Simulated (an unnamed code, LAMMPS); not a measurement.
# An extra electron or hole in amorphous 37HfO2-63TiO2 (mol %) (90 atoms)

Does an extra electron or hole in amorphous 37HfO2-63TiO2 (mol %) (90 atoms) stay spread out, or do the atoms trap it?

Calculated with the unnamed code; Kohn-Sham DFT, RPBE, PAW (set soft_2), plane waves.

### Step 1. The starting structure

The cell holds 90 atoms: 11 Hf, 19 Ti and 60 O. Cell: a = 10.556 Å, b = 10.556 Å, c = 10.556 Å, α = 90.0°, β = 90.0°, γ = 90.0°. 90 atoms (11 Zr, 19 Ti, 60 O) placed at random at 4.16 g/cm³, melted at 5000 K for 10 ps at fixed volume with the Morse and Coulomb pair potential with partial charges (Pedone, Malavasi, Menziani, Cormack and Segre, J. Phys. Chem. B 110, 11780 (2006)). Quenched from 5000 K to 300 K at 200 K/ps and fixed volume, held 10 ps at zero pressure, then minimised at fixed cell. Then Zr was replaced by Hf and the cell scaled by 1.008 (the potential has no terms for the new elements, so the cell is a start for a DFT relaxation).

What the set-up can't give: The quench rate of 200 K/ps far exceeds what a furnace or splat quench reaches, so expect more defects and frozen-in strain than in a real sample. The network of bonds at the start is that of the classical potential that made the cell, and needn't be the one that DFT or experiment would give. The Brillouin zone is sampled at Γ only, in a cell whose shortest periodic width is 11 Å. Spin–orbit coupling is left out, which matters for the levels of the heavy elements.

### Step 2. Single point at the start

The forces at the start show how far the geometry lies from a minimum of this functional.

Input file input.yaml:

```yaml
crystal:
  lattice:
    - [10.55605, 0.0, 0.0]
    - [0.0, 10.55605, 0.0]
    - [0.0, 0.0, 10.55605]
  atoms:
    - { symbol: Hf, position: [0.84228, 0.28704, 0.45938] }
    - { symbol: Hf, position: [0.09362, 0.2097, 0.65067] }
    - { symbol: Hf, position: [0.23985, 0.33914, 0.15207] }
    - { symbol: Hf, position: [0.86799, 0.94935, 0.60693] }
    - { symbol: Hf, position: [0.97936, 0.11544, 0.15379] }
    - { symbol: Hf, position: [0.91969, 0.4, 0.95366] }
    - { symbol: Hf, position: [0.07503, 0.77602, 0.68858] }
    - { symbol: Hf, position: [0.29655, 0.64065, 0.25031] }
    - { symbol: Hf, position: [0.3275, 0.98557, 0.14796] }
    - { symbol: Hf, position: [0.72589, 0.61856, 0.67518] }
    - { symbol: Hf, position: [0.74521, 0.06937, 0.93487] }
    - { symbol: Ti, position: [0.59422, 0.32017, 0.05727] }
    - { symbol: Ti, position: [0.60045, 0.72486, 0.35652] }
    - { symbol: Ti, position: [0.54368, 0.41332, 0.35242] }
    - { symbol: Ti, position: [0.59017, 0.06266, 0.60657] }
    - { symbol: Ti, position: [0.6995, 0.76223, 0.08545] }
    - { symbol: Ti, position: [0.09251, 0.9965, 0.89498] }
    - { symbol: Ti, position: [0.41325, 0.40086, 0.64748] }
    - { symbol: Ti, position: [0.37552, 0.14977, 0.86964] }
    - { symbol: Ti, position: [0.15084, 0.47578, 0.76659] }
    - { symbol: Ti, position: [0.31537, 0.08738, 0.40913] }
    - { symbol: Ti, position: [0.02315, 0.69123, 0.02117] }
    - { symbol: Ti, position: [0.09351, 0.51056, 0.45124] }
    - { symbol: Ti, position: [0.41198, 0.73644, 0.60827] }
    - { symbol: Ti, position: [0.09281, 0.84527, 0.3519] }
    - { symbol: Ti, position: [0.83224, 0.49922, 0.23708] }
    - { symbol: Ti, position: [0.65958, 0.03589, 0.27479] }
    - { symbol: Ti, position: [0.42475, 0.57357, 0.95227] }
    - { symbol: Ti, position: [0.49418, 0.86647, 0.86852] }
    - { symbol: Ti, position: [0.71199, 0.35145, 0.73544] }
    - { symbol: O, position: [0.31652, 0.52153, 0.09205] }
    - { symbol: O, position: [0.91984, 0.13978, 0.57216] }
    - { symbol: O, position: [0.48408, 0.57807, 0.31597] }
    - { symbol: O, position: [0.45902, 0.07404, 0.49455] }
    - { symbol: O, position: [0.2353, 0.36006, 0.65485] }
    - { symbol: O, position: [0.26893, 0.17361, 0.2607] }
    - { symbol: O, position: [0.78739, 0.26338, 0.86777] }
    - { symbol: O, position: [0.06016, 0.56157, 0.89615] }
    - { symbol: O, position: [0.3862, 0.98934, 0.95687] }
    - { symbol: O, position: [0.49482, 0.04982, 0.22969] }
    - { symbol: O, position: [0.77074, 0.07734, 0.13727] }
    - { symbol: O, position: [0.58297, 0.46617, 0.69474] }
    - { symbol: O, position: [0.01252, 0.85232, 0.50616] }
    - { symbol: O, position: [0.94219, 0.06324, 0.95903] }
    - { symbol: O, position: [0.7173, 0.41592, 0.35118] }
    - { symbol: O, position: [0.46772, 0.78571, 0.45437] }
    - { symbol: O, position: [0.0349, 0.34021, 0.7952] }
    - { symbol: O, position: [0.09535, 0.58303, 0.63366] }
    - { symbol: O, position: [0.7582, 0.37739, 0.09503] }
    - { symbol: O, position: [0.80406, 0.42575, 0.60528] }
    - { symbol: O, position: [0.50763, 0.34048, 0.20345] }
    - { symbol: O, position: [0.55991, 0.74217, 0.71553] }
    - { symbol: O, position: [0.37719, 0.57122, 0.59133] }
    - { symbol: O, position: [0.26594, 0.80814, 0.65491] }
    - { symbol: O, position: [0.49513, 0.99268, 0.7422] }
    - { symbol: O, position: [0.19882, 0.11395, 0.52215] }
    - { symbol: O, position: [0.45956, 0.35511, 0.4828] }
    - { symbol: O, position: [0.66031, 0.85848, 0.24875] }
    - { symbol: O, position: [0.58016, 0.17253, 0.97235] }
    - { symbol: O, position: [0.66921, 0.21709, 0.63323] }
    - { symbol: O, position: [0.94245, 0.53687, 0.10213] }
    - { symbol: O, position: [0.70471, 0.16425, 0.37391] }
    - { symbol: O, position: [0.30806, 0.50293, 0.83356] }
    - { symbol: O, position: [0.0351, 0.35512, 0.51109] }
    - { symbol: O, position: [0.12596, 0.72524, 0.1597] }
    - { symbol: O, position: [0.0572, 0.29351, 0.06898] }
    - { symbol: O, position: [0.38508, 0.79692, 0.17309] }
    - { symbol: O, position: [0.57693, 0.66473, 0.01478] }
    - { symbol: O, position: [0.93844, 0.25081, 0.28936] }
    - { symbol: O, position: [0.6869, 0.66148, 0.48784] }
    - { symbol: O, position: [0.20213, 0.11622, 0.81308] }
    - { symbol: O, position: [0.24153, 0.94032, 0.33069] }
    - { symbol: O, position: [0.86453, 0.76813, 0.03496] }
    - { symbol: O, position: [0.79334, 0.50854, 0.83375] }
    - { symbol: O, position: [0.43758, 0.25446, 0.7499] }
    - { symbol: O, position: [0.21019, 0.45994, 0.31275] }
    - { symbol: O, position: [0.72355, 0.63644, 0.21987] }
    - { symbol: O, position: [0.32627, 0.24177, 0.00631] }
    - { symbol: O, position: [0.94904, 0.53877, 0.35994] }
    - { symbol: O, position: [0.14869, 0.01999, 0.06665] }
    - { symbol: O, position: [0.98756, 0.95389, 0.26944] }
    - { symbol: O, position: [0.64016, 0.89693, 0.96984] }
    - { symbol: O, position: [0.02641, 0.97042, 0.72989] }
    - { symbol: O, position: [0.52867, 0.43306, 0.95408] }
    - { symbol: O, position: [0.74718, 0.0053, 0.75131] }
    - { symbol: O, position: [0.87145, 0.75634, 0.6896] }
    - { symbol: O, position: [0.69651, 0.9538, 0.51085] }
    - { symbol: O, position: [0.17054, 0.68653, 0.39898] }
    - { symbol: O, position: [0.38552, 0.73544, 0.89071] }
    - { symbol: O, position: [0.08753, 0.81347, 0.89609] }
kpoints:
  mp_grid: { grid: [1, 1, 1] }
hamiltonian:
  xc: rpbe
scf:
  occupations: { method: fermi_dirac, width: 0.05 }
output:
  forces: true
```

Launch:

```
$ dft run input.yaml --threads 4 --pin off --max-ram 8192MiB --backend cpu --events-out ev --progress --plain --runs-dir out
```

Numbers of over 12 decimals in the logs are rounded to 6 here.

The log of the run:

```text
Engine: dft, x86_64-unknown-linux-gnu
Pseudopotentials: kind: paw
Pseudopotential: Hf, paw, valence charge 26, recommended cutoff 420 eV (normal), Hf.paw
Pseudopotential: Ti, paw, valence charge 12, recommended cutoff 420 eV (normal), Ti.paw
Pseudopotential: O, paw, valence charge 6, recommended cutoff 420 eV (normal), O.paw
[... 5 lines on functional and potentials left out ...]
Crystal: 90 atoms, lattice volume = 1176.263 Å³
Basis set: ecut = 420 eV, 22983 PW (Γ), exchange–correlation on 144×144×144 points (8 copies of the dense FFT grid, shifted against one another)
Bands: 527, of which v1, the nominal top of the filled ones, is band 437 counted from 1 (436 counted from 0)
Symmetry: 1 space group operations
Space group: P1 (ITA 1), of the structure as read, at distance tolerance 1.1e-4 Å
k-points: 1
[... 10 lines on functional and potentials left out ...]
Initial density: superposition of atomic densities (neutral atoms: chi_scale 0, normalization atom), corrected by the library's trained network
Initial wavefunctions: pseudopotential atomic-orbital guess
Functional: x = rpbe, c = pbe(β = 0.066725)
SCF iter   1: F=—  HF=-254923.397074 eV  |F-HF|=—  |Δ(HF+E_count)|=         —  Δρ=6.75e-3  dr2=5.86e-1  ethr=1.77e-3  ⟨swp⟩=4.0  Hψ=1719  notcnv=0  defer=27
preconditioner: auto → Resta (q_TF=auto, 2.597 Å⁻¹)  ε∞=6.8  [insulator: Δε(μ)=2.434 eV  Ē_g=11.347 eV  σ=0.050 eV  W_gap=1.00  n_scr=364 (ndim 8)  ℏωp=27.3 eV  f_vac=0.112  D(μ)=0.00/eV (n_scr^D=0)  ε∞_Penn≈6.8]
SCF iter   2: F=—  HF=-254923.347877 eV  |F-HF|=—  |Δ(HF+E_count)|=   4.92e-2  Δρ=3.73e-3  dr2=1.15e-1  ethr=6.71e-5  ⟨swp⟩=2.0  Hψ=942  notcnv=0  defer=71
SCF iter   3: F=—  HF=-254923.345134 eV  |F-HF|=—  |Δ(HF+E_count)|=   2.74e-3  Δρ=1.88e-3  dr2=4.92e-2  ethr=1.32e-5  ⟨swp⟩=2.0  Hψ=877  notcnv=0  defer=50
automatic band count: iteration 3 solves 506 bands in place of 527: the levels show a gap, and the empty bands left out lie too high to hold charge; the band table lists the bands solved (type scf.n_extra_bands for more)
SCF iter   4: F=—  HF=-254923.346205 eV  |F-HF|=—  |Δ(HF+E_count)|=   1.07e-3  Δρ=7.97e-4  dr2=1.04e-2  ethr=5.63e-6  ⟨swp⟩=2.0  Hψ=723  notcnv=0  defer=50
SCF iter   5: F=—  HF=-254923.346439 eV  |F-HF|=—  |Δ(HF+E_count)|=   2.34e-4  Δρ=3.56e-4  dr2=1.66e-3  ethr=1.19e-6  ⟨swp⟩=2.0  Hψ=723  notcnv=0  defer=50
SCF iter   6: F=—  HF=-254923.347782 eV  |F-HF|=—  |Δ(HF+E_count)|=   1.34e-3  Δρ=2.35e-4  dr2=7.53e-4  ethr=1.90e-7  ⟨swp⟩=2.0  Hψ=893  notcnv=0  defer=50
SCF iter   7: F=—  HF=-254923.348047 eV  |F-HF|=—  |Δ(HF+E_count)|=   2.64e-4  Δρ=1.04e-4  dr2=1.44e-4  ethr=8.62e-8  ⟨swp⟩=2.0  Hψ=841  notcnv=0  defer=50
SCF iter   8: F=—  HF=-254923.348238 eV  |F-HF|=—  |Δ(HF+E_count)|=   1.92e-4  Δρ=4.41e-5  dr2=2.87e-5  ethr=1.64e-8  ⟨swp⟩=2.0  Hψ=824  notcnv=0  defer=50
SCF iter   9: F=—  HF=-254923.350746 eV  |F-HF|=—  |Δ(HF+E_count)|=   2.51e-3  Δρ=3.23e-5  dr2=1.51e-5  ethr=3.28e-9  ⟨swp⟩=2.0  Hψ=943  notcnv=0  defer=50
SCF iter  10: F=—  HF=-254923.350754 eV  |F-HF|=—  |Δ(HF+E_count)|=   7.18e-6  Δρ=1.28e-5  dr2=2.55e-6  ethr=1.73e-9  ⟨swp⟩=2.0  Hψ=869  notcnv=0  defer=50
SCF iter  11: F=—  HF=-254923.350755 eV  |F-HF|=—  |Δ(HF+E_count)|=   1.89e-6  Δρ=6.72e-6  dr2=6.30e-7  ethr=2.92e-10  ⟨swp⟩=2.0  Hψ=869  notcnv=0  defer=50
SCF iter  12: F=—  HF=-254923.350756 eV  |F-HF|=—  |Δ(HF+E_count)|=   2.50e-7  Δρ=3.56e-6  dr2=2.00e-7  ethr=7.21e-11  ⟨swp⟩=2.0  Hψ=893  notcnv=0  defer=50
SCF iter  13: F=-254923.350756 eV  HF=-254923.350756 eV  |F-HF|=8.93e-9  |Δ(HF+E_count)|=   1.77e-7  Δρ=2.49e-6  dr2=9.16e-8  ethr=1.14e-11  ⟨swp⟩=4.0  Hψ=1557  notcnv=0
SCF 1 converged in 13 iterations: F = -254923.350756 eV  dr2 = 9.16e-8
  greatest PAW one-centre occupation: 0.999 electrons in one spin orbital (limit 2), on the Ti atom at site 19 (counted from 0), in its partial waves of l = 0
SCF converged after 13 iterations
Free energy (F): -254923.350756 eV
Harris-Foulkes:  -254923.350756 eV  (|F-HF|=8.93e-9)
Internal energy: -254923.350756 eV  (E = F + TS)
E sigma→0 (E₀):  -254923.350756 eV
Fermi energy:    9.648956 eV
--- Per-component energies (eV) ---
  E_band       = -6528.850428
  E_kinetic    = 20277.847914
  E_local      = -120097.148385  (includes V_loc(G=0)·N_el)
  E_nonlocal   = -10828.861677
  E_hartree    = 52288.551725
  E_xc         = -9607.111494
  E_vxc        = -10893.150137  (∫ρ·V_xc dr)
  E_paw        = -105825.397696  (= ΣΔE_a)
  E_vpaw       = 10435.189258  (= ΣTr[D̂ρ^β])
  E_aug_tail   = 0.147591  (compensation charges beyond the density's cutoff)
  E_ewald      = -81127.085785
  E_core_change = -4.292949  (= ΣΔE_core)
  E_smearing   = -0.000000  (= −TS)
  E_closure    = 0.000000  (closes the sum)
  Σ components = -254923.350756   (vs F -254923.350756, Δ=0.00e0)
--- Forces (eV/Å), atoms counted from 1 ---
  atom   1  Hf     0.17175655    -1.06371524    -1.02443775
  atom   2  Hf     0.09817677     0.06837892    -0.41515848
  atom   3  Hf    -0.81329913    -1.09828991    -0.71134814
  atom   4  Hf    -2.67274933     1.06469750     0.47250927
  atom   5  Hf    -0.81105970    -0.01912813     1.41418171
  atom   6  Hf    -0.94398910     1.02323713    -0.49358895
  atom   7  Hf     1.27758657    -0.58136986     0.48725392
  atom   8  Hf     0.32421721     1.26609268    -0.56759183
  atom   9  Hf     1.38096056    -1.45831066    -0.44298498
  atom  10  Hf    -0.28153015     0.59376386     0.35630807
  atom  11  Hf    -0.87548717     0.20118473    -1.03957042
  atom  12  Ti     1.39726985     0.52796783    -0.58567062
  atom  13  Ti    -0.36152326    -0.82270728     1.22488838
  atom  14  Ti     0.46973386     1.38547544    -0.74326220
[...]
atom  89  O     -0.58197079     0.32810204    -0.21110901
  atom  90  O      0.35379179     0.00907206    -0.86090836
  max |Σ_I F_I| component: 1.82e-4 eV/Å
```

Elapsed: 14 s, on 4 threads of AMD EPYC 9R14 (Zen 4), shared host; peak memory 1.9 GiB; 51 s of CPU time.

The r.m.s. force at the start is 0.64 eV/Å.

### Step 3. Relaxation

The atoms are relaxed in the fixed cell, aiming at the force tolerance of the input.

Input file input.yaml:

```yaml
crystal:
  lattice:
    - [10.55605, 0.0, 0.0]
    - [0.0, 10.55605, 0.0]
    - [0.0, 0.0, 10.55605]
  atoms:
    [... the 90 atom lines of step 2 ...]
kpoints:
  mp_grid: { grid: [1, 1, 1] }
hamiltonian:
  xc: rpbe
scf:
  occupations: { method: fermi_dirac, width: 0.05 }
output:
  forces: true
relax:
  f_tol: 0.05
  max_steps: 120
```

The log of the run:

```text
[...]
Crystal: 90 atoms, lattice volume = 1176.263 Å³
Basis set: ecut = 420 eV, 22983 PW (Γ), exchange–correlation on 144×144×144 points (8 copies of the dense FFT grid, shifted against one another)
Bands: 527, of which v1, the nominal top of the filled ones, is band 437 counted from 1 (436 counted from 0)
Symmetry: 1 space group operations
[...]
k-points: 1
[...]
SCF iter   1: F=—  HF=-254923.397072 eV  |F-HF|=—  |Δ(HF+E_count)|=         —  Δρ=6.75e-3  dr2=5.86e-1  ethr=1.77e-3  ⟨swp⟩=4.0  Hψ=1719  notcnv=0  defer=27
[...]
SCF iter   8: F=-254923.350738 eV  HF=-254923.350710 eV  |F-HF|=2.81e-5  |Δ(HF+E_count)|=   7.46e-5  Δρ=4.38e-5  dr2=2.83e-5  ethr=7.15e-9  ⟨swp⟩=2.0  Hψ=1792  notcnv=0
SCF 1 converged in 8 iterations: F = -254923.350738 eV  dr2 = 2.83e-5
[...]
relax step   1: F+E_penalty+E_count = -254923.35073820 eV  Δ(F+E_penalty+E_count) = +0.000e0 eV  max|allowed force component| = 2.672e0 eV/Å  Δτ_max = 0.0000 Å  (8 SCF iters, dr2 threshold 6.25e-5 eV, accepted)
[...]
relax step   2: F+E_penalty+E_count = -254925.35571441 eV  Δ(F+E_penalty+E_count) = -2.005e0 eV  max|allowed force component| = 8.830e-1 eV/Å  Δτ_max = 0.1393 Å  (8 SCF iters, dr2 threshold 1.00e-4 eV, accepted)
[...]
relax step   3: F+E_penalty+E_count = -254925.89347126 eV  Δ(F+E_penalty+E_count) = -5.378e-1 eV  max|allowed force component| = 7.339e-1 eV/Å  Δτ_max = 0.0964 Å  (8 SCF iters, dr2 threshold 4.87e-5 eV, accepted)
relax step   4: F+E_penalty+E_count = -254926.35953042 eV  Δ(F+E_penalty+E_count) = -4.661e-1 eV  max|allowed force component| = 4.773e-1 eV/Å  Δτ_max = 0.2000 Å  (8 SCF iters, dr2 threshold 5.88e-5 eV, accepted)
relax step   5: F+E_penalty+E_count = -254926.42326488 eV  Δ(F+E_penalty+E_count) = -6.373e-2 eV  max|allowed force component| = 8.791e-1 eV/Å  Δτ_max = 0.2000 Å  (8 SCF iters, dr2 threshold 9.64e-5 eV, accepted)
relax step   6: F+E_penalty+E_count = -254926.54020468 eV  Δ(F+E_penalty+E_count) = -1.169e-1 eV  max|allowed force component| = 1.689e-1 eV/Å  Δτ_max = 0.0747 Å  (6 SCF iters, dr2 threshold 1.00e-4 eV, accepted)
relax step   7: F+E_penalty+E_count = -254926.54767559 eV  Δ(F+E_penalty+E_count) = -7.471e-3 eV  max|allowed force component| = 3.116e-1 eV/Å  Δτ_max = 0.2000 Å  (12 SCF iters, accepted)
relax step   8: F+E_penalty+E_count = -254926.58790297 eV  Δ(F+E_penalty+E_count) = -4.023e-2 eV  max|allowed force component| = 1.059e-1 eV/Å  Δτ_max = 0.0401 Å  (8 SCF iters, dr2 threshold 6.07e-6 eV, accepted)
relax step   9: F+E_penalty+E_count = -254926.62179619 eV  Δ(F+E_penalty+E_count) = -3.389e-2 eV  max|allowed force component| = 3.026e-1 eV/Å  Δτ_max = 0.2000 Å  (12 SCF iters, accepted)
relax step  10: F+E_penalty+E_count = -254926.65904768 eV  Δ(F+E_penalty+E_count) = -3.725e-2 eV  max|allowed force component| = 3.075e-1 eV/Å  Δτ_max = 0.1086 Å  (8 SCF iters, dr2 threshold 1.06e-5 eV, accepted)
relax step  11: F+E_penalty+E_count = -254926.70526652 eV  Δ(F+E_penalty+E_count) = -4.622e-2 eV  max|allowed force component| = 1.806e-1 eV/Å  Δτ_max = 0.0619 Å  (6 SCF iters, dr2 threshold 9.46e-5 eV, accepted)
relax step  12: F+E_penalty+E_count = -254926.81729997 eV  Δ(F+E_penalty+E_count) = -1.120e-1 eV  max|allowed force component| = 2.467e-1 eV/Å  Δτ_max = 0.2000 Å  (9 SCF iters, dr2 threshold 1.13e-5 eV, accepted)
relax step  13: F+E_penalty+E_count = -254926.84819496 eV  Δ(F+E_penalty+E_count) = -3.089e-2 eV  max|allowed force component| = 3.066e-1 eV/Å  Δτ_max = 0.0846 Å  (8 SCF iters, dr2 threshold 2.10e-5 eV, accepted)
relax step  14: F+E_penalty+E_count = -254926.93537934 eV  Δ(F+E_penalty+E_count) = -8.718e-2 eV  max|allowed force component| = 2.871e-1 eV/Å  Δτ_max = 0.2000 Å  (8 SCF iters, dr2 threshold 9.40e-5 eV, accepted)
relax step  15: F+E_penalty+E_count = -254926.96885111 eV  Δ(F+E_penalty+E_count) = -3.347e-2 eV  max|allowed force component| = 2.151e-1 eV/Å  Δτ_max = 0.0932 Å  (6 SCF iters, dr2 threshold 7.22e-5 eV, accepted)
relax step  16: F+E_penalty+E_count = -254927.00565202 eV  Δ(F+E_penalty+E_count) = -3.680e-2 eV  max|allowed force component| = 3.872e-1 eV/Å  Δτ_max = 0.2000 Å  (8 SCF iters, dr2 threshold 2.60e-5 eV, accepted)
relax step  17: F+E_penalty+E_count = -254927.02974576 eV  Δ(F+E_penalty+E_count) = -2.409e-2 eV  max|allowed force component| = 1.945e-1 eV/Å  Δτ_max = 0.0748 Å  (6 SCF iters, dr2 threshold 8.42e-5 eV, accepted)
relax step  18: F+E_penalty+E_count = -254926.99925345 eV  Δ(F+E_penalty+E_count) = +3.049e-2 eV  max|allowed force component| = 1.489e-1 eV/Å  Δτ_max = 0.1710 Å  (9 SCF iters, dr2 threshold 9.55e-6 eV, rejected (line search))
relax step  19: F+E_penalty+E_count = -254927.04277595 eV  Δ(F+E_penalty+E_count) = -1.303e-2 eV  max|allowed force component| = 6.035e-2 eV/Å  Δτ_max = 0.0555 Å  (12 SCF iters, accepted)
relax step  20: F+E_penalty+E_count = -254927.02327523 eV  Δ(F+E_penalty+E_count) = +1.950e-2 eV  max|allowed force component| = 1.516e-1 eV/Å  Δτ_max = 0.1000 Å  (12 SCF iters, rejected (line search))
[...]
relax step  21: F+E_penalty+E_count = -254927.04540754 eV  Δ(F+E_penalty+E_count) = -2.632e-3 eV  max|allowed force component| = 4.663e-2 eV/Å  Δτ_max = 0.0169 Å  (12 SCF iters, accepted)
SCF converged after 12 iterations
Free energy (F): -254927.045408 eV
[...]
Internal energy: -254927.045408 eV  (E = F + TS)
E sigma→0 (E₀):  -254927.045408 eV
Fermi energy:    9.472513 eV
[...]
--- Forces (eV/Å), atoms counted from 1 ---
  atom   1  Hf     0.01624390     0.00828834     0.00233336
  atom   2  Hf     0.00552007     0.02216931    -0.00003655
  atom   3  Hf     0.00795666     0.02148207    -0.00005606
  atom   4  Hf    -0.01123748    -0.00634030    -0.01595225
  atom   5  Hf    -0.01309253     0.00185351     0.01597040
  atom   6  Hf     0.03488548     0.01658743    -0.01147070
  atom   7  Hf    -0.01312897    -0.04216671    -0.01014087
  atom   8  Hf    -0.00783556     0.00415642     0.00343746
  atom   9  Hf     0.02087967    -0.01736780     0.01298536
  atom  10  Hf    -0.00309762    -0.00601209     0.00309736
  atom  11  Hf    -0.01064915    -0.01880105     0.01347405
  atom  12  Ti    -0.02119706    -0.01239888    -0.00164456
  atom  13  Ti    -0.01317874     0.02276087     0.00389039
  atom  14  Ti    -0.00008238     0.00421930    -0.00357334
[...]
atom  89  O     -0.01116306    -0.00179935     0.00199035
  atom  90  O      0.00054252     0.00505668     0.00721089
  max |Σ_I F_I| component: 2.24e-5 eV/Å
--- Relaxed structure (21 steps of the walk, 19 accepted, 0 SCFs on fresh bases) ---
  F+E_penalty+E_count = -254927.04540754 eV   max|allowed force component| = 4.663e-2 eV/Å
  atoms:
    - { symbol: Hf, position: [0.834360, 0.269985, 0.441918] }
    - { symbol: Hf, position: [0.080913, 0.188504, 0.648881] }
    - { symbol: Hf, position: [0.260011, 0.338788, 0.148967] }
    - { symbol: Hf, position: [0.860472, 0.955224, 0.624764] }
[...]
- { symbol: O, position: [0.074113, 0.827254, 0.881933] }
```

Run time: 3.6 min. Hardware: 4 threads; peak memory 1.9 GiB; 14 min of CPU time.

The relaxation converged after 21 steps, 3.69 eV below its start, with a largest force component of 0.047 eV/Å.

[end of part 1 of 4]

[Logs are printed without paths, hosts, clocks, repeated set-up lines and the standing remarks that a program may print on its own settings, such as how far it seeks lower states.]

[Hosts, paths, dates, database ids (printed as entryN), source tags and the programs' standing remarks are cut or masked in the printed files.]
